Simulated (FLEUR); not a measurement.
# Does NiC2S2N2 carry moments in FLEUR?, part 2 of 2

Aim: find out whether NiC2S2N2 carries moments when they start parallel, and what they gain.

FLEUR MaX-R8.1; PBE with U = 6 eV on Ni d; all-electron FLAPW, Dirac cores, scalar-relativistic bands.

So far. Step 2 (Order 1, typed as ferro +): After 45 cycles the largest moment stands at 1.61 μB.

**3. Order 2, typed as no spin polarisation**

A spinless run shows what the cell costs with no moments; under a U that can hold a penalty on part-filled orbitals beside the lost exchange.

inp.xml reads:

```
<?xml version="1.0" encoding="UTF-8" standalone="no"?>
<fleurInput fleurInputVersion="0.39">
   <comment>
      NiC2S2N2
   </comment>
   <calculationSetup>
      <cutoffs Kmax="4.4" Gmax="13.2" GmaxXC="13.2" numbands="0"/>
      <scfLoop itmax="120" minDistance="0.0001" maxIterBroyd="15" imix="Anderson" alpha="0.05" precondParam="0.0" spinf="2.0" sdNocoIR="T"/>
      <coreElectrons ctail="T" frcor="F" kcrel="0" coretail_lmax="0"/>
      <xcFunctional name="pbe" relativisticCorrections="F"/>
      <magnetism jspins="1"/>
      <soc l_soc="F" theta="0.0" phi="0.0" spav="F"/>
      <expertModes spex="0" secvar="F"/>
      <geometryOptimization l_f="F" forcealpha="1.0" forcemix="BFGS" epsdisp="0.00001" epsforce="0.00001"/>
      <ldaU l_linMix="F" mixParam="0.05" spinf="1.0"/>
   </calculationSetup>
   <cell>
      <bzIntegration valenceElectrons="48.0" mode="hist" fermiSmearingEnergy="0.00183747">
         <kPointListSelection listName="default-1"/>
         <xi:include xmlns:xi="http://www.w3.org/2001/XInclude" href="kpts.xml"> </xi:include>
      </bzIntegration>
      <xi:include xmlns:xi="http://www.w3.org/2001/XInclude" href="sym.xml"> </xi:include>
      <bulkLattice scale="1.0">
         <bravaisMatrix>
            <row-1>    9.9276761955860984    -3.4193554875268468     0.0000000000000000</row-1>
            <row-2>    9.9276761955860984     3.4193554875268468     0.0000000000000000</row-2>
            <row-3>   -3.5036064414243389     0.0000000000000000    11.1059367344848337</row-3>
         </bravaisMatrix>
      </bulkLattice>
   </cell>
   <atomSpecies>
      <species name="Nickel (Ni)" element="Ni" atomicNumber="28">
         <mtSphere radius="2.55" gridPoints="843" logIncrement="0.015"/>
         <atomicCutoffs lmax="10" lnonsphr="8"/>
         <electronConfig flipSpins="F">
            <coreConfig>(1s1/2) (2s1/2) (2p1/2) (2p3/2)</coreConfig>
            <valenceConfig>(3s1/2) (3p1/2) (3p3/2) (4s1/2) (3d3/2) (3d5/2)</valenceConfig>
            <stateOccupation state="(3d3/2)" spinUp="1.600000" spinDown="1.600000"/>
            <stateOccupation state="(3d5/2)" spinUp="2.400000" spinDown="2.400000"/>
         </electronConfig>
         <energyParameters s="4" p="4" d="3" f="4"/>
         <ldaU l="2" U="6.0" J="0.0" l_amf="F"/>
         <lo type="SCLO" l="0" n="3" eDeriv="0"/>
         <lo type="SCLO" l="1" n="3" eDeriv="0"/>
      </species>
      <species name="Carbon (C)" element="C" atomicNumber="6">
         <mtSphere radius="1.09" gridPoints="361" logIncrement="0.028"/>
         <atomicCutoffs lmax="6" lnonsphr="4"/>
         <electronConfig flipSpins="F">
            <coreConfig>(1s1/2)</coreConfig>
            <valenceConfig>(2s1/2) (2p1/2) (2p3/2)</valenceConfig>
            <stateOccupation state="(2p1/2)" spinUp="0.333333" spinDown="0.333333"/>
            <stateOccupation state="(2p3/2)" spinUp="0.666667" spinDown="0.666667"/>
         </electronConfig>
         <energyParameters s="2" p="2" d="3" f="4"/>
      </species>
      <species name="Sulfur (S)" element="S" atomicNumber="16">
         <mtSphere radius="1.83" gridPoints="605" logIncrement="0.019"/>
         <atomicCutoffs lmax="8" lnonsphr="6"/>
         <electronConfig flipSpins="F">
            <coreConfig>(1s1/2) (2s1/2) (2p1/2) (2p3/2)</coreConfig>
            <valenceConfig>(3s1/2) (3p1/2) (3p3/2)</valenceConfig>
            <stateOccupation state="(3p1/2)" spinUp="0.666667" spinDown="0.666667"/>
            <stateOccupation state="(3p3/2)" spinUp="1.333333" spinDown="1.333333"/>
         </electronConfig>
         <energyParameters s="3" p="3" d="3" f="4"/>
      </species>
      <species name="Nitrogen (N)" element="N" atomicNumber="7">
         <mtSphere radius="1.09" gridPoints="361" logIncrement="0.028"/>
         <atomicCutoffs lmax="6" lnonsphr="4"/>
         <electronConfig flipSpins="F">
            <coreConfig>(1s1/2)</coreConfig>
            <valenceConfig>(2s1/2) (2p1/2) (2p3/2)</valenceConfig>
            <stateOccupation state="(2p1/2)" spinUp="0.500000" spinDown="0.500000"/>
            <stateOccupation state="(2p3/2)" spinUp="1.000000" spinDown="1.000000"/>
         </electronConfig>
         <energyParameters s="2" p="2" d="3" f="4"/>
      </species>
   </atomSpecies>
   <atomGroups>
      <atomGroup species="Nickel (Ni)">
         <relPos label="                   1">.0000000000 .0000000000 .0000000000</relPos>
         <force calculate="T" relaxXYZ="TTT"/>
      </atomGroup>
      <atomGroup species="Carbon (C)">
         <relPos label="                   2">-.2367000000 -.2367000000 .2086000000</relPos>
         <relPos label="                   3">.2367000000 .2367000000 -.2086000000</relPos>
         <force calculate="T" relaxXYZ="TTT"/>
      </atomGroup>
      <atomGroup species="Sulfur (S)">
         <relPos label="                   4">-.3778000000 -.3778000000 .2543000000</relPos>
         <relPos label="                   5">.3778000000 .3778000000 -.2543000000</relPos>
         <force calculate="T" relaxXYZ="TTT"/>
      </atomGroup>
      <atomGroup species="Nitrogen (N)">
         <relPos label="                   6">-.1325000000 -.1325000000 .1699000000</relPos>
         <relPos label="                   7">.1325000000 .1325000000 -.1699000000</relPos>
         <force calculate="T" relaxXYZ="TTT"/>
      </atomGroup>
   </atomGroups>
   <output dos="F" band="F" slice="F">
      <bandDOS minEnergy="-.5*Htr" maxEnergy="0.5*Htr" sigma="0.015" storeEVData="T"/>
      <plotting iplot="0" polar="F">
         <plot TwoD="T" vec1="  1.0  0.0  0.0" vec2="  0.0  1.0  0.0" vec3="  0.0  0.0  1.0" zero="  0.0  0.0  0.0" file="plot"/>
      </plotting>
      <moessbauerParams electricFieldGradient="F" isomerShift="F" coreHyperfine="F" valenceHyperfine="F"/>
   </output>
</fleurInput>
```

crystal.txt reads:

```
NiC2S2N2
&input film=F cartesian=F /
5.25350000000  -1.80944500000  0.00000000000
5.25350000000  1.80944500000  0.00000000000
-1.85402868480  0.00000000000  5.87700862570
1.8897261246
1.0 1.0 1.0

7
28 0.00000000000  0.00000000000  0.00000000000
6 0.76330000000  0.76330000000  0.20860000000
6 0.23670000000  0.23670000000  0.79140000000
16 0.62220000000  0.62220000000  0.25430000000
16 0.37780000000  0.37780000000  0.74570000000
7 0.86750000000  0.86750000000  0.16990000000
7 0.13250000000  0.13250000000  0.83010000000

&kpt div1=8 div2=8 div3=4 gamma=T /
```

The run is started by

```
OMP_NUM_THREADS=1 inpgen -f crystal.txt > inpgen.log  # inp.xml is then edited as shown
OMP_NUM_THREADS=1 mpirun -n 4 fleur_MPI > fleur.log
```

The log of the run:

```text
[banner, memory and clock lines left out]
Welcome to FLEUR        (www.flapw.de)
      MaX-Release 8.1          (www.max-centre.eu)

 ========== k-point set info ==========
 Selected k-point list: default-1
 k-point list type: mesh
 0 x 0 x 0
 Number of k points: 80

 ------------Calculation Setup---------------------------
 Number of PE/node        :            4
 Number of OMP-threads    :            1
 k-points in parallel     :            4
 pe's per k-point         :            1
 No of k-point loops      :           20
 Eigenvalue solver        :       lapack
 Number of basis functions:         1140
 Approximate size of matrices (H+S) per k-point:         0.019 GB
 no density matrix found ... skipping LDA+U
 Reset of history
 Iteration:     1   Distance:      21.55553982 me/bohr^3
 Iteration:     2   Distance:      22.87180913 me/bohr^3
 Iteration:     3   Distance:      18.38307065 me/bohr^3
 Iteration:     4   Distance:      15.63582213 me/bohr^3
 Iteration:     5   Distance:      13.08118200 me/bohr^3
 Iteration:     6   Distance:       9.79760996 me/bohr^3
 Iteration:     7   Distance:       9.57924431 me/bohr^3
 Iteration:     8   Distance:       7.94769865 me/bohr^3
 Iteration:     9   Distance:       6.92122317 me/bohr^3
 Iteration:    10   Distance:       7.06406643 me/bohr^3
[... 24 iterations left out ...]
 Iteration:    35   Distance:       0.00345098 me/bohr^3
 Iteration:    36   Distance:       0.00269506 me/bohr^3
 Iteration:    37   Distance:       0.00132756 me/bohr^3
 Iteration:    38   Distance:       0.00158074 me/bohr^3
 Iteration:    39   Distance:       0.00123596 me/bohr^3
 Iteration:    40   Distance:       0.00163337 me/bohr^3
 Iteration:    41   Distance:       0.00090133 me/bohr^3
 Iteration:    42   Distance:       0.00100060 me/bohr^3
 Iteration:    43   Distance:       0.00023232 me/bohr^3
 Iteration:    44   Distance:       0.00006871 me/bohr^3

 ********************************************************************
 Run finished successfully
 Stop message:
   all done
 ********************************************************************

--- out.xml (last complete iteration) ---
<iteration numberForCurrentRun="   44" overallNumber="   44">
         [... left out ...]
         <bandgap value="0.1015008655" units="eV"/>
         <sumValenceSingleParticleEnergies value="-25.2718077527" units="Htr"/>
         <FermiEnergy value="0.1317048501" units="Htr"/>
         <valenceDensity>
            <mtCharges spin="1">
               <mtCharge atomType="1" total="17.7186142" s="2.4413777" p="6.5846533" d="8.5561250" f="0.0925207"/>
               <mtCharge atomType="2" total="1.2665038" s="0.4189621" p="0.8304877" d="0.0143624" f="0.0022622"/>
               <mtCharge atomType="3" total="3.4134689" s="1.2182633" p="2.0964112" d="0.0844530" f="0.0109175"/>
               <mtCharge atomType="4" total="2.1049475" s="0.7084150" p="1.3862523" d="0.0088726" f="0.0011776"/>
            </mtCharges>
            <spinDependentCharge spin="1" total="48.0000000" interstitial="16.7115454" mtSpheres="31.2884546"/>
            <totalCharge value="48.0000000000"/>
         </valenceDensity>
         [... left out ...]
         <totalEnergy value="    -2504.6116125790" units="Htr">
            <sumOfEigenvalues value="    -1423.4286444936">
               <coreElectrons value="-1398.1568367409"/>
               <valenceElectrons value="-25.2718077527"/>
            </sumOfEigenvalues>
            <densityCoulombPotentialIntegral value="-3773.8401821755"/>
            <densityEffectivePotentialIntegral value="-3954.0184174626"/>
            <chargeDenXCDenIntegral value="-139.2333545332"/>
            <FockExchangeEnergyValence value="0.0000000000"/>
            <FockExchangeEnergyCore value="0.0000000000"/>
         [... left out ...]
            <dftUCorrection value="-0.8630556029"/>
            <tkbTimesEntropy value="0.0001456519"/>
            <freeEnergy value="-2504.6117582309"/>
            <extrapolationTo0K value="-2504.6116854049"/>
         </totalEnergy>
         [... left out ...]
         <ldaUDensityMatrixConvergence>
            <distance spin="1" distance="0.000015"/>
         </ldaUDensityMatrixConvergence>
         <densityConvergence units="me/bohr^3">
            <chargeDensity spin="1" distance="0.0000687062"/>
         </densityConvergence>
      </iteration>
```

Elapsed: 8.2 min, on 4 MPI ranks of Arm Neoverse V2, shared host; peak memory 0.51 GiB.

Read from the output:

| Quantity | Value |
| --- | --- |
| free energy | -68153.9579 eV |
| program's band gap on this mesh (in a metal only a level spacing) | 0.1015 eV |
| final state | non-magnetic (no spin polarisation) |

It lies 1424 meV a seeded atom over the first start.

**4. Energies of the orders**

Free energies are divided by the number of seeded atoms.

Orders:

| start | final state | typed order kept | energy over the lowest (meV a seeded atom) | largest sphere moment (μB) | net moment (μB a primitive cell) | mesh matched | CPU time (s) |
| --- | --- | --- | --- | --- | --- | --- | --- |
| ferro + | ferromagnetic | yes | 0 | 1.605 | 2 | yes | 3924 |
| no spin polarisation | non-magnetic | - | 1424 | 0 | 0 | yes | 1964 |

**5. What came out**

* lower run: with moments
* largest site spin moment: 1.61 μB
* spinless run over the lowest (under a U no clean measure of the moments): 1424 meV a seeded atom

**Reading.** The crystal holds moments, up to 1.61 μB, and the spinless run lies 1424 meV a seeded atom higher. Under a U a spinless run can be left with part-filled orbitals, which the U penalises, or fall into a low-spin state, so its energy is no clean measure of what the moments gain. No antiferromagnetic order was tried, so the session says nothing on how the moments order.

[Logs and program files are shortened in this print: banners, set-up blocks, solver, clock and traceback lines can be left out without a mark of their own.]

[Logs are printed without paths, hosts, clocks, repeated set-up lines and the standing remarks that a program may print on its own settings, such as how far it seeks lower states.]

[Hosts, paths, dates, database ids (printed as entryN), source tags and the programs' standing remarks are cut or masked in the printed files.]

[Where a cell is said to come from a database of computed structures, the database is the Materials Project.]
